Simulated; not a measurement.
# KCl (Fm-3m), small polaron or free hole

Aim: find out whether an added hole stays on a pair of Cl atoms pulled together in KCl (Fm-3m) by distorting the lattice there, how its energy compares with the band edge, and how the answer depends on the level of theory. The model is a cell of 128 host atoms.

Main program and level: unnamed code; plane-wave PAW DFT, PBE0 form with 0.42 exact exchange; relaxation of all atoms of a supercell at fixed charge in a uniform background.

In doubt: the hybrid run may have settled on a false gap or state, so the values of those runs are not to be relied on; a hybrid run on one k-point, which bears on gaps, levels and energies.

## 1. The structure

The cell holds 128 atoms: 64 K and 64 Cl. Its edges and angles: a = 17.658 Å, b = 17.658 Å, c = 17.658 Å, α = 60.0°, β = 60.0°, γ = 60.0°. It derives from KCl (space group Fm-3m). Nearest the centre at fractional (0.250, 0.625, 0.375): Cl20 at 1.30 Å, Cl52 at 1.30 Å, K59 at 2.21 Å, K53 at 2.21 Å, K51 at 3.82 Å, Cl28 at 3.82 Å, Cl50 at 3.82 Å, Cl22 at 3.82 Å. The cell carries charge +1.

Screening for the image-charge correction: ε∞ = 2.38, ε0 = 5.25, from a response run on this crystal (DFPT, PBEsol) at that run's own cell.

The cell's shortest repeat is 17.7 Å.

The centre named in tables marks the trial (a pair of Cl atoms pulled together), and distances without another origin count from it. The distances above are those of the displaced start.

## 2. Relaxation with the hole, PBE0 (α = 0.42)

A share of exact exchange removes much of the self-interaction that would spread the carrier over the cell. Its share α is set to 1/ε∞ of the host. A carrier doesn't trap itself from the perfect lattice, where equivalent sites compete, so the atoms around the trial site start displaced and the spin starts there. The total moment is locked to that of one carrier.

Contents of qp1_M1_trap.hrelax/input.yaml:

```yaml
crystal:
  lattice:
    - [0.0, 12.48592689, 12.48592689]
    - [12.48592689, 0.0, 12.48592689]
    - [12.48592689, 12.48592689, 0.0]
  atoms:
    - { symbol: K, position: [0.0, 0.0, 0.0] }
    - { symbol: Cl, position: [0.125, 0.125, 0.125] }
    - { symbol: K, position: [0.0, 0.0, 0.25] }
[... 1 atom line left out ...]
    - { symbol: K, position: [0.0, 0.0, 0.5] }
[... 6 atom lines left out ...]
    - { symbol: Cl, position: [0.125, 0.375, 0.375] }
[... 1 atom line left out ...]
    - { symbol: Cl, position: [0.125, 0.375, 0.625] }
[... 3 atom lines left out ...]
    - { symbol: Cl, position: [0.125, 0.625, 0.125] }
[... 1 atom line left out ...]
    - { symbol: Cl, position: [0.176658, 0.625, 0.375], spin: 0.5 }
    - { symbol: K, position: [0.0, 0.5, 0.5] }
    - { symbol: Cl, position: [0.125, 0.625, 0.625] }
    - { symbol: K, position: [0.0, 0.5, 0.75] }
[... 2 atom lines left out ...]
    - { symbol: Cl, position: [0.125, 0.875, 0.125] }
    - { symbol: K, position: [0.0, 0.75, 0.25] }
    - { symbol: Cl, position: [0.125, 0.875, 0.375] }
    - { symbol: K, position: [0.0, 0.75, 0.5] }
    - { symbol: Cl, position: [0.125, 0.875, 0.625] }
[... 2 atom lines left out ...]
    - { symbol: K, position: [0.25, 0.0, 0.0] }
[... 1 atom line left out ...]
    - { symbol: K, position: [0.25, 0.0, 0.25] }
[... 6 atom lines left out ...]
    - { symbol: Cl, position: [0.375, 0.375, 0.125] }
[... 1 atom line left out ...]
    - { symbol: Cl, position: [0.375, 0.375, 0.375] }
    - { symbol: K, position: [0.25, 0.25, 0.5] }
    - { symbol: Cl, position: [0.375, 0.375, 0.625] }
    - { symbol: K, position: [0.25, 0.25, 0.75] }
[... 2 atom lines left out ...]
    - { symbol: Cl, position: [0.375, 0.625, 0.125] }
    - { symbol: K, position: [0.25, 0.5, 0.25] }
    - { symbol: Cl, position: [0.323342, 0.625, 0.375], spin: 0.5 }
    - { symbol: K, position: [0.25, 0.5, 0.5] }
    - { symbol: Cl, position: [0.375, 0.625, 0.625] }
    - { symbol: K, position: [0.25, 0.5, 0.75] }
[... 1 atom line left out ...]
    - { symbol: K, position: [0.25, 0.75, 0.0] }
    - { symbol: Cl, position: [0.375, 0.875, 0.125] }
    - { symbol: K, position: [0.25, 0.75, 0.25] }
    - { symbol: Cl, position: [0.375, 0.875, 0.375] }
    - { symbol: K, position: [0.25, 0.75, 0.5] }
[... 14 atom lines left out ...]
    - { symbol: Cl, position: [0.625, 0.375, 0.375] }
    - { symbol: K, position: [0.5, 0.25, 0.5] }
[... 3 atom lines left out ...]
    - { symbol: K, position: [0.5, 0.5, 0.0] }
    - { symbol: Cl, position: [0.625, 0.625, 0.125] }
    - { symbol: K, position: [0.5, 0.5, 0.25] }
    - { symbol: Cl, position: [0.625, 0.625, 0.375] }
    - { symbol: K, position: [0.5, 0.5, 0.5] }
[... 3 atom lines left out ...]
    - { symbol: K, position: [0.5, 0.75, 0.0] }
[... 1 atom line left out ...]
    - { symbol: K, position: [0.5, 0.75, 0.25] }
[... 24 atom lines left out ...]
    - { symbol: Cl, position: [0.875, 0.625, 0.375] }
[... 1 atom line left out ...]
    - { symbol: Cl, position: [0.875, 0.625, 0.625] }
[... 5 atom lines left out ...]
    - { symbol: Cl, position: [0.875, 0.875, 0.375] }
[... 1 atom line left out ...]
    - { symbol: Cl, position: [0.875, 0.875, 0.625] }
[... 1 atom line left out ...]
    - { symbol: Cl, position: [0.875, 0.875, 0.875] }
  host:
    repeats: [4, 4, 4]
    atoms:
      - { symbol: K, position: [0.0, 0.0, 0.0] }
      - { symbol: Cl, position: [0.5, 0.5, 0.5] }
total_charge: 1
basis:
  ecutwfc: 420
  xc_grid: 2
hamiltonian:
  xc: { preset: pbe0, exx: 0.42 }
kpoints:
  mp_grid: { grid: [1, 1, 1] }
magnetization:
  spin_polarized: true
  initial_magnetization: 1
  spin_locking: { lock_magnetization: hard }
scf:
  occupations: { method: fixed }
  max_iter: 60
output:
  forces: true
  charged_corrections:
    epsilon: 2.38
    static_epsilon: 5.25
    defect_position: [0.25, 0.625, 0.375]
relax:
  f_tol: 0.03
  max_steps: 45
  random_displacement: { amplitude: 0.02, seed: 4428 }
checkpoint:
  write: "../qp1_M1_trap.hrelax.run"
  compress: false
  write_wavefunctions: true
  write_every: 100000
```

Command:

```
dft run input.yaml --threads 10 --pin off --max-ram 65945MiB --backend cuda --events-out ev --progress --plain --runs-dir out
```

Numbers of over 12 decimals in the logs are rounded to 6 here.

Output:

```text
[... repeated set-up lines and file paths are left out, and long positions are rounded to six places ...]
Engine: dft, x86_64-unknown-linux-gnu
Pseudopotentials: kind: paw
Pseudopotential: K, paw, valence charge 9, recommended cutoff 420 eV (normal), K.paw
Pseudopotential: Cl, paw, valence charge 7, recommended cutoff 420 eV (normal), Cl.paw
Functional definition: unnamed
  parameter a_1 = 0.42
  exchange = (1 - a_1)*pbe_x + a_1*exact_x
  correlation = pbe_c
davidson cushion auto → on  (no smearing: the cushion is to keep the highest requested band from converging to the state above it; pin scf.eigensolver.cushion to override)
device memory: the entry about to start is reckoned to put 13.7 GiB on a device that reports 78.6 GiB free
GPU FFT provider: cuFFT
GPU libraries: cuBLAS 13.8.2, cuFFT 12.4.0, cuSOLVER 12.3.4
Crystal: 128 atoms, lattice volume = 3893.071 Å³
Basis set: ecut = 420 eV, 76321 PW (Γ), exchange–correlation on 240×240×240 points (8 copies of the dense FFT grid, shifted against one another)
Bands: 640, of which v1, the nominal top of the filled ones, is band 512 counted from 1 (511 counted from 0)
Symmetry: 1 space group operations
k-points: 1
Non-local potential: K, projectors of the file, l = 0: 3, l = 1: 2, l = 2: 2
Non-local potential: Cl, projectors of the file, l = 0: 2, l = 1: 2, l = 2: 2
PAW form: soft (Blöchl's): semilocal exchange-correlation on the pseudo side does not see the compensation charge
PAW frozen core: K, regenerated for the run's functional, and the local potential with it (the file was generated under x = pbe(κ = 0.804, μ = 0.219515), c = pbe(β = 0.066725))
PAW frozen core: Cl, regenerated for the run's functional, and the local potential with it (the file was generated under x = pbe(κ = 0.804, μ = 0.219515), c = pbe(β = 0.066725))
PAW one-centre angular grid: K, 110 points (default); XC on 64 Gauss nodes
PAW one-centre angular grid: Cl, 110 points (default); XC on 64 Gauss nodes
Initial density: superposition of atomic densities (chi_scale 0.1, normalization cell, long waves kept (reshape's long-wave potential 0.08 eV rms))
Starting moments: Σ|m| = 1 μB on 2 of 128 sites
Initial wavefunctions: pseudopotential atomic-orbital guess
GPU buffer pool allocated for 1728000 grid points (all kernels)
GPU transforms: local potential and band sums: pruned to the plane-wave sphere, on 120×120×120
Functional: x = pbe(κ = 0.804, μ = 0.219515), c = pbe(β = 0.066725), warm-up for x = 0.58 pbe(κ = 0.804, μ = 0.219515) + 0.42 exact, c = pbe(β = 0.066725)
iter 1 solved again at ethr=1.28e-2 eV; its pass at ethr=1.00e-1 eV (dr2=1.30e2 eV) is discarded
SCF iter   1: F=—  HF=-167811.486197 eV  |F-HF|=—  |Δ(HF+E_count)|=         —  Δρ=2.33e-2 (↑2.32e-2 ↓2.33e-2)  dr2=1.33e2  dr2_m=7.06e-2  M=1.000 μB ∫|m|=1.057 μB  β_m=0.30  ethr=1.28e-2  ⟨swp⟩=8.0  Hψ=7790  notcnv=0
preconditioner: auto → none  [insulator: Δε(μ)=1.321 eV  Ē_g=14.256 eV  n_scr=700 (ndim 8)  ℏωp=17.8 eV  f_vac=0.000]
SCF iter   2: F=—  HF=-167763.472741 eV  |F-HF|=—  |Δ(HF+E_count)|=    4.80e1  Δρ=9.60e-3 (↑9.37e-3 ↓9.60e-3)  dr2=2.32e1  dr2_m=4.78e-2  M=1.000 μB ∫|m|=1.047 μB  β_m=0.39  ethr=1.28e-2  ⟨swp⟩=7.0  Hψ=3249  notcnv=0
SCF iter   3: F=—  HF=-167755.798773 eV  |F-HF|=—  |Δ(HF+E_count)|=    7.67e0  Δρ=5.01e-3 (↑3.00e-3 ↓5.01e-3)  dr2=4.14e0  dr2_m=1.44e-1  M=1.000 μB ∫|m|=1.128 μB  β_m=0.56  ethr=2.27e-3  ⟨swp⟩=11.0  Hψ=4166  notcnv=0
SCF iter   4: F=—  HF=-167758.193144 eV  |F-HF|=—  |Δ(HF+E_count)|=    2.39e0  Δρ=4.74e-3 (↑2.60e-3 ↓4.74e-3)  dr2=6.79e0  dr2_m=7.26e-2  M=1.000 μB ∫|m|=1.100 μB  β_m=0.43  ethr=4.04e-4  ⟨swp⟩=11.5  Hψ=3793  notcnv=0
SCF iter   5: F=—  HF=-167756.654157 eV  |F-HF|=—  |Δ(HF+E_count)|=    1.54e0  Δρ=3.32e-3 (↑1.04e-3 ↓3.32e-3)  dr2=2.12e0  dr2_m=7.15e-2  M=1.000 μB ∫|m|=1.101 μB  β_m=0.67  ethr=4.04e-4  ⟨swp⟩=4.0  Hψ=3203  notcnv=0
SCF iter   6: F=—  HF=-167756.150819 eV  |F-HF|=—  |Δ(HF+E_count)|=   5.03e-1  Δρ=1.68e-3 (↑2.79e-4 ↓1.68e-3)  dr2=4.20e-1  dr2_m=2.74e-2  M=1.000 μB ∫|m|=1.094 μB  β_m=0.73  ethr=2.07e-4  ⟨swp⟩=6.0  Hψ=3332  notcnv=0
SCF iter   7: F=—  HF=-167756.246686 eV  |F-HF|=—  |Δ(HF+E_count)|=   9.59e-2  Δρ=3.91e-3 (↑2.10e-4 ↓3.91e-3)  dr2=2.44e0  dr2_m=1.30e-1  M=1.000 μB ∫|m|=1.151 μB  β_m=0.53  ethr=4.10e-5  ⟨swp⟩=5.0  Hψ=3361  notcnv=0  recentre
SCF iter   8: F=—  HF=-167756.149506 eV  |F-HF|=—  |Δ(HF+E_count)|=   9.72e-2  Δρ=1.54e-3 (↑1.06e-4 ↓1.54e-3)  dr2=3.40e-1  dr2_m=2.20e-2  M=1.000 μB ∫|m|=1.090 μB  β_m=0.44  ethr=4.10e-5  ⟨swp⟩=4.0  Hψ=3078  notcnv=0
SCF iter   9: F=—  HF=-167756.120600 eV  |F-HF|=—  |Δ(HF+E_count)|=   2.89e-2  Δρ=1.11e-3 (↑4.99e-5 ↓1.11e-3)  dr2=1.84e-1  dr2_m=1.15e-2  M=1.000 μB ∫|m|=1.084 μB  β_m=0.51  ethr=3.32e-5  ⟨swp⟩=3.0  Hψ=2824  notcnv=0
SCF iter  10: F=—  HF=-167756.149770 eV  |F-HF|=—  |Δ(HF+E_count)|=   2.92e-2  Δρ=3.56e-3 (↑4.06e-5 ↓3.56e-3)  dr2=1.94e0  dr2_m=1.12e-1  M=1.000 μB ∫|m|=1.135 μB  β_m=0.36  ethr=1.80e-5  ⟨swp⟩=4.0  Hψ=2971  notcnv=0  recentre
SCF iter  11: F=—  HF=-167756.111385 eV  |F-HF|=—  |Δ(HF+E_count)|=   3.84e-2  Δρ=6.33e-4 (↑2.77e-5 ↓6.33e-4)  dr2=5.96e-2  dr2_m=3.72e-3  M=1.000 μB ∫|m|=1.075 μB  β_m=0.53  ethr=1.80e-5  ⟨swp⟩=3.0  Hψ=2829  notcnv=0
SCF iter  12: F=—  HF=-167756.110530 eV  |F-HF|=—  |Δ(HF+E_count)|=   8.54e-4  Δρ=5.29e-4 (↑2.04e-5 ↓5.29e-4)  dr2=4.34e-2  dr2_m=2.47e-3  M=1.000 μB ∫|m|=1.075 μB  β_m=0.46  ethr=5.82e-6  ⟨swp⟩=2.0  Hψ=2816  notcnv=0
SCF iter  13: F=—  HF=-167756.109812 eV  |F-HF|=—  |Δ(HF+E_count)|=   7.19e-4  Δρ=3.58e-4 (↑1.07e-5 ↓3.58e-4)  dr2=1.93e-2  dr2_m=1.15e-3  M=1.000 μB ∫|m|=1.074 μB  β_m=0.41  ethr=4.24e-6  ⟨swp⟩=2.0  Hψ=2816  notcnv=0
SCF iter  14: F=—  HF=-167756.109599 eV  |F-HF|=—  |Δ(HF+E_count)|=   2.12e-4  Δρ=1.13e-4 (↑9.82e-6 ↓1.13e-4)  dr2=1.94e-3  dr2_m=1.17e-4  M=1.000 μB ∫|m|=1.075 μB  β_m=0.40  ethr=1.88e-6  ⟨swp⟩=2.0  Hψ=2816  notcnv=0
SCF iter  15: F=—  HF=-167756.108323 eV  |F-HF|=—  |Δ(HF+E_count)|=   1.28e-3  Δρ=5.05e-5 (↑5.97e-6 ↓5.05e-5)  dr2=3.86e-4  dr2_m=2.25e-5  M=1.000 μB ∫|m|=1.074 μB  β_m=0.44  ethr=1.90e-7  ⟨swp⟩=4.0  Hψ=2964  notcnv=0  defer=2
iter 16 solved again at ethr=5.10e-10 eV; its pass at ethr=3.78e-8 eV (dr2=5.22e-6 eV) is discarded
SCF iter  16: F=—  HF=-167756.108316 eV  |F-HF|=—  |Δ(HF+E_count)|=   7.51e-6  Δρ=5.72e-6 (↑3.21e-6 ↓5.72e-6)  dr2=5.21e-6  dr2_m=4.28e-7  M=1.000 μB ∫|m|=1.075 μB  β_m=0.44  ethr=5.10e-10  ⟨swp⟩=9.0  Hψ=6895  notcnv=0
SCF iter  17: F=—  HF=-167756.108316 eV  |F-HF|=—  |Δ(HF+E_count)|=   6.18e-8  Δρ=5.04e-6 (↑1.63e-6 ↓5.04e-6)  dr2=3.59e-6  dr2_m=2.81e-7  M=1.000 μB ∫|m|=1.075 μB  β_m=0.50  ethr=5.09e-10  ⟨swp⟩=3.0  Hψ=2849  notcnv=0
[...]
Residual-converged pass: ⟨swp⟩=3.0  Hψ=3323  notcnv=0  max |occ|·‖R‖ = 4.4e-6 eV (tolerance 6.7e-6 eV)  dr2=3.75e-6  dr2_m=2.01e-6  dr2_onsite=1.62e-7  max |Δocc| = 0.0e0
hybrid outer 1: dexx = +1.135e0 eV, tail = 4.41e-4 eV
SCF iter   1: F=—  HF=-167986.729988 eV  |F-HF|=—  |Δ(HF+E_count)|=         —  Δρ=1.48e-5 (↑1.48e-5 ↓1.07e-5)  dr2=2.95e-5  dr2_m=6.62e-7  M=1.000 μB ∫|m|=1.133 μB  β_m=0.30  ethr=2.15e-7  ⟨swp⟩=4.0  Hψ=2996  notcnv=0
SCF iter   2: F=—  HF=-167986.730003 eV  |F-HF|=—  |Δ(HF+E_count)|=   1.48e-5  Δρ=1.25e-5 (↑1.25e-5 ↓8.20e-6)  dr2=1.80e-5  dr2_m=4.95e-7  M=1.000 μB ∫|m|=1.133 μB  β_m=0.53  ethr=2.45e-9  ⟨swp⟩=5.5  Hψ=3646  notcnv=0
SCF iter   3: F=—  HF=-167986.730000 eV  |F-HF|=—  |Δ(HF+E_count)|=   3.29e-6  Δρ=6.58e-6 (↑3.83e-6 ↓6.58e-6)  dr2=8.17e-6  dr2_m=2.22e-7  M=1.000 μB ∫|m|=1.133 μB  β_m=0.54  ethr=1.72e-9  ⟨swp⟩=5.5  Hψ=3587  notcnv=0
SCF iter   4: F=—  HF=-167986.729999 eV  |F-HF|=—  |Δ(HF+E_count)|=   1.06e-6  Δρ=3.81e-6 (↑2.05e-6 ↓3.81e-6)  dr2=1.40e-6  dr2_m=1.24e-7  M=1.000 μB ∫|m|=1.133 μB  β_m=0.77  ethr=5.73e-10  ⟨swp⟩=6.0  Hψ=3127  notcnv=0  defer=1
SCF iter   5: F=—  HF=-167986.729999 eV  |F-HF|=—  |Δ(HF+E_count)|=   4.81e-8  Δρ=7.58e-7 (↑5.82e-7 ↓7.58e-7)  dr2=4.39e-8  dr2_m=1.12e-8  M=1.000 μB ∫|m|=1.133 μB  β_m=0.81  ethr=9.99e-11  ⟨swp⟩=7.0  Hψ=3417  notcnv=0  defer=2
SCF iter   6: F=-167986.729999 eV  HF=-167986.729999 eV  |F-HF|=4.54e-9  |Δ(HF+E_count)|=   2.37e-8  Δρ=3.24e-7 (↑2.50e-7 ↓3.24e-7)  dr2=1.05e-8  dr2_m=1.98e-9  M=1.000 μB ∫|m|=1.133 μB  ethr=6.48e-12 (applied; sched 2.63e-12)  ⟨swp⟩=8.5  Hψ=3596  notcnv=0  defer=5
SCF 19 converged in 6 iterations: F = -167986.729999 eV  dr2 = 1.05e-8
  Residual-converged pass: ⟨swp⟩=2.0  Hψ=2171  notcnv=0  max |occ|·‖R‖ = 3.3e-6 eV (tolerance 4.3e-6 eV)  dr2=1.06e-8  dr2_m=1.99e-9  dr2_onsite=2.97e-10  max |Δocc| = 0.0e0
hybrid outer 2: dexx = +2.959e-5 eV, tail = 3.08e-7 eV, Δε = 8.73e-4 eV (about 2.44e-5 eV left of the loop's levels), ΔF = 9.47e-2 eV/Å (tail 1.08e-2)
SCF iter   1: F=—  HF=-167986.730002 eV  |F-HF|=—  |Δ(HF+E_count)|=         —  Δρ=7.49e-7 (↑5.50e-7 ↓7.49e-7)  dr2=3.20e-8  dr2_m=5.61e-9  M=1.000 μB ∫|m|=1.133 μB  β_m=0.30  ethr=1.50e-10  ⟨swp⟩=8.0  Hψ=3044  notcnv=0
SCF iter   2: F=-167986.730002 eV  HF=-167986.730002 eV  |F-HF|=1.05e-8  |Δ(HF+E_count)|=   3.38e-9  Δρ=5.99e-7 (↑4.16e-7 ↓5.99e-7)  dr2=1.58e-8  dr2_m=4.14e-9  M=1.000 μB ∫|m|=1.133 μB  ethr=5.79e-12 (applied; sched 2.68e-12)  ⟨swp⟩=8.0  Hψ=3067  notcnv=0  defer=8
SCF 20 converged in 2 iterations: F = -167986.730002 eV  dr2 = 1.58e-8
  Residual-converged pass: ⟨swp⟩=2.0  Hψ=2496  notcnv=0  max |occ|·‖R‖ = 2.0e-6 eV (tolerance 2.6e-6 eV)  dr2=1.69e-8  dr2_m=4.14e-9  dr2_onsite=9.53e-10  max |Δocc| = 0.0e0
hybrid outer 3: dexx = +1.967e-8 eV, tail = 4.20e-8 eV, Δε = 1.44e-5 eV (about 6.20e-6 eV left of the loop's levels), ΔF = 2.04e-3 eV/Å (tail 2.21e-3)
this state was not tested for a lower state beside it, because the functional holds exact exchange (a hybrid, or Hartree-Fock), whose exchange loop this test does not read (fock_operator); [...]
relax step   7: F+E_penalty+E_count = -167986.73000189 eV  Δ(F+E_penalty+E_count) = -4.279e-3 eV  max|allowed force component| = 1.019e-2 eV/Å  Δτ_max = 0.0600 Å  (15 SCF iters, accepted)
hybrid SCF converged: 3 outer / 15 inner (+0 warm-up), last move |dexx| = 1.97e-8 eV, tail = 4.20e-8 eV
Magnetization: 1.0000 μB (512.0000 up, 511.0000 down)
Absolute magnetization: 1.1320 μB (∫|ρ↑−ρ↓|, with the PAW one-centre terms)
Spin contamination: 0.0072 ħ² per cell (⟨S²⟩ above its minimum at these occupations)
Per-site moments (μB) at R_I (Å): [(1.154182950012106e-6, 1.259403), (-3.3103611866731773e-7, 1.282760), (-1.4987135615630068e-6, 1.275026), [... 125 left out ...]
Free energy (F): -167986.730002 eV
Harris-Foulkes:  -167986.730002 eV  (|F-HF|=1.05e-8)
Internal energy: -167986.730002 eV  (E = F + TS)
E sigma→0 (E₀):  -167986.730002 eV
Fermi energy:    -1.296660 (↑ -1.296674, ↓ -1.296660) eV
--- Per-component energies (eV) ---
  E_band       = -11790.398333
  E_kinetic    = 26653.071593
  E_local      = -52944.798932  (includes V_loc(G=0)·N_el)
  E_nonlocal   = 2613.257805
  E_hartree    = 17785.029607
  E_xc         = -9549.141991
  E_vxc        = -11321.137803  (∫ρ·V_xc dr)
  E_exx        = -4963.198827  (= α·E_x^exact, valence–valence)
  E_paw        = -93518.056396  (= ΣΔE_a)
  E_vpaw       = -2434.458044  (= ΣTr[D̂ρ^β])
  E_aug_tail   = 0.005509  (compensation charges beyond the density's cutoff)
  E_ewald      = -54037.649016
  E_core_change = -25.249355  (= ΣΔE_core)
  E_smearing   = -0.000000  (= −TS)
  E_closure    = 0.000002  (closes the sum)
  E_deformation_potential = 10.165065  (in the stress; not in F)
  Σ components = -167986.730002   (vs F -167986.730002, Δ=0.00e0)
--- Forces (eV/Å), atoms counted from 1 ---
  atom   1  K      0.00021645     0.00265974    -0.00053833
  atom   2  Cl     0.00010847    -0.00121665     0.00164991
  [... 17 atoms left out ...]
  atom  20  Cl    -0.00079751     0.01019519     0.00919507
  [... 7 atoms left out ...]
  atom  28  Cl     0.00101178    -0.00048019     0.00388505
  [... 15 atoms left out ...]
  atom  44  Cl     0.00080164     0.00260342    -0.00044775
  [... 5 atoms left out ...]
  atom  50  Cl    -0.00110340    -0.00012149     0.00371825
  atom  51  K      0.00354244     0.00032029     0.00049274
  atom  52  Cl    -0.00151168    -0.00165422    -0.00221141
  atom  53  K     -0.00086209     0.00082586     0.00125106
  [... 5 atoms left out ...]
  atom  59  K      0.00015373     0.00187817     0.00069936
  [... 1 atom left out ...]
  atom  61  K     -0.00319342    -0.00141161    -0.00130841
  [... 21 atoms left out ...]
  atom  83  K      0.00351794    -0.00089096    -0.00163575
  [... 45 atoms left out ...]
  max |Σ_I F_I| component: 3.03e-4 eV/Å
--- Charged-cell corrections in eV (Makov–Payne, q = +1.000 e, ε = 5.250) ---
  F (periodic)     = -167986.730002  (uncorrected; the corrections below are reported, never added to it)
  E_corr1          = +0.251790  (monopole, q²α_M/2εL)
  F Makov-Payne    = -167986.478212  (F + E_corr1; no measured alignment; for a localised charge, not one spread in a band: unchecked)
  no potential alignment in this run, which stands beside a crystal: run the host's input off dft write-host-input, and read the two finished runs by dft place-levels (neither reads a slab, a wire or a sheet, whose cell leaves a vacuum)
--- Band table (eV) ---
  k-point 0 ↑: bands = ["-32.1921", "-32.1910", "-32.1859", "-32.1848", [... 573 left out ...] "10.2295", "10.3144", "10.3164", "10.3437"]
  k-point 0 ↓: bands = ["-32.1916", "-32.1905", "-32.1853", "-32.1842", [... 573 left out ...] "10.2363", "10.3223", "10.3336", "10.3527"]
  guard bands above this table: 59 of the run's 640 bands. The solve was not asked for them (output.publish_guard_bands: true or output.eigenvalues: true publishes all)
--- Relaxed structure (7 steps of the walk, 6 accepted, 0 SCFs on fresh bases) ---
  F+E_penalty+E_count = -167986.73000189 eV   max|allowed force component| = 1.019e-2 eV/Å
  atoms:
    - { symbol: K, position: [-0.004188, 0.003398, -0.003507] }
    - { symbol: Cl, position: [0.125488, 0.125106, 0.123862] }
    [... 17 atoms left out ...]
    - { symbol: Cl, position: [0.175141, 0.625047, 0.374931] }
    [... 7 atoms left out ...]
    - { symbol: Cl, position: [0.126070, 0.877946, 0.369670] }
    [... 15 atoms left out ...]
    - { symbol: Cl, position: [0.373829, 0.371990, 0.380180] }
    [... 5 atoms left out ...]
    - { symbol: Cl, position: [0.373760, 0.630257, 0.121975] }
    - { symbol: K, position: [0.257837, 0.497180, 0.247148] }
    - { symbol: Cl, position: [0.323064, 0.625072, 0.374951] }
    - { symbol: K, position: [0.249793, 0.470669, 0.529281] }
    [... 5 atoms left out ...]
    - { symbol: K, position: [0.249791, 0.779367, 0.220552] }
    [... 1 atom left out ...]
    - { symbol: K, position: [0.242117, 0.752770, 0.502705] }
    [... 21 atoms left out ...]
    - { symbol: K, position: [0.497663, 0.497231, 0.247145] }
    [... 45 atoms left out ...]
```

The job ended after 4.2 min (1 × NVIDIA H100 80GB HBM3 with 10 threads of AMD EPYC 7R13 (Zen 3), shared host; peak memory 5.2 GiB).

(Continued in part 2 of 3.)

[Logs are printed without paths, hosts, clocks, repeated set-up lines and the standing remarks that a program may print on its own settings, such as how far it seeks lower states.]

[Hosts, paths, dates, database ids (printed as entryN), source tags and the programs' standing remarks are cut or masked in the printed files.]

[For some hosts the program warned that the k-mesh of the response run may be too coarse for force constants and the static dielectric constant; such warnings are not shown here.]
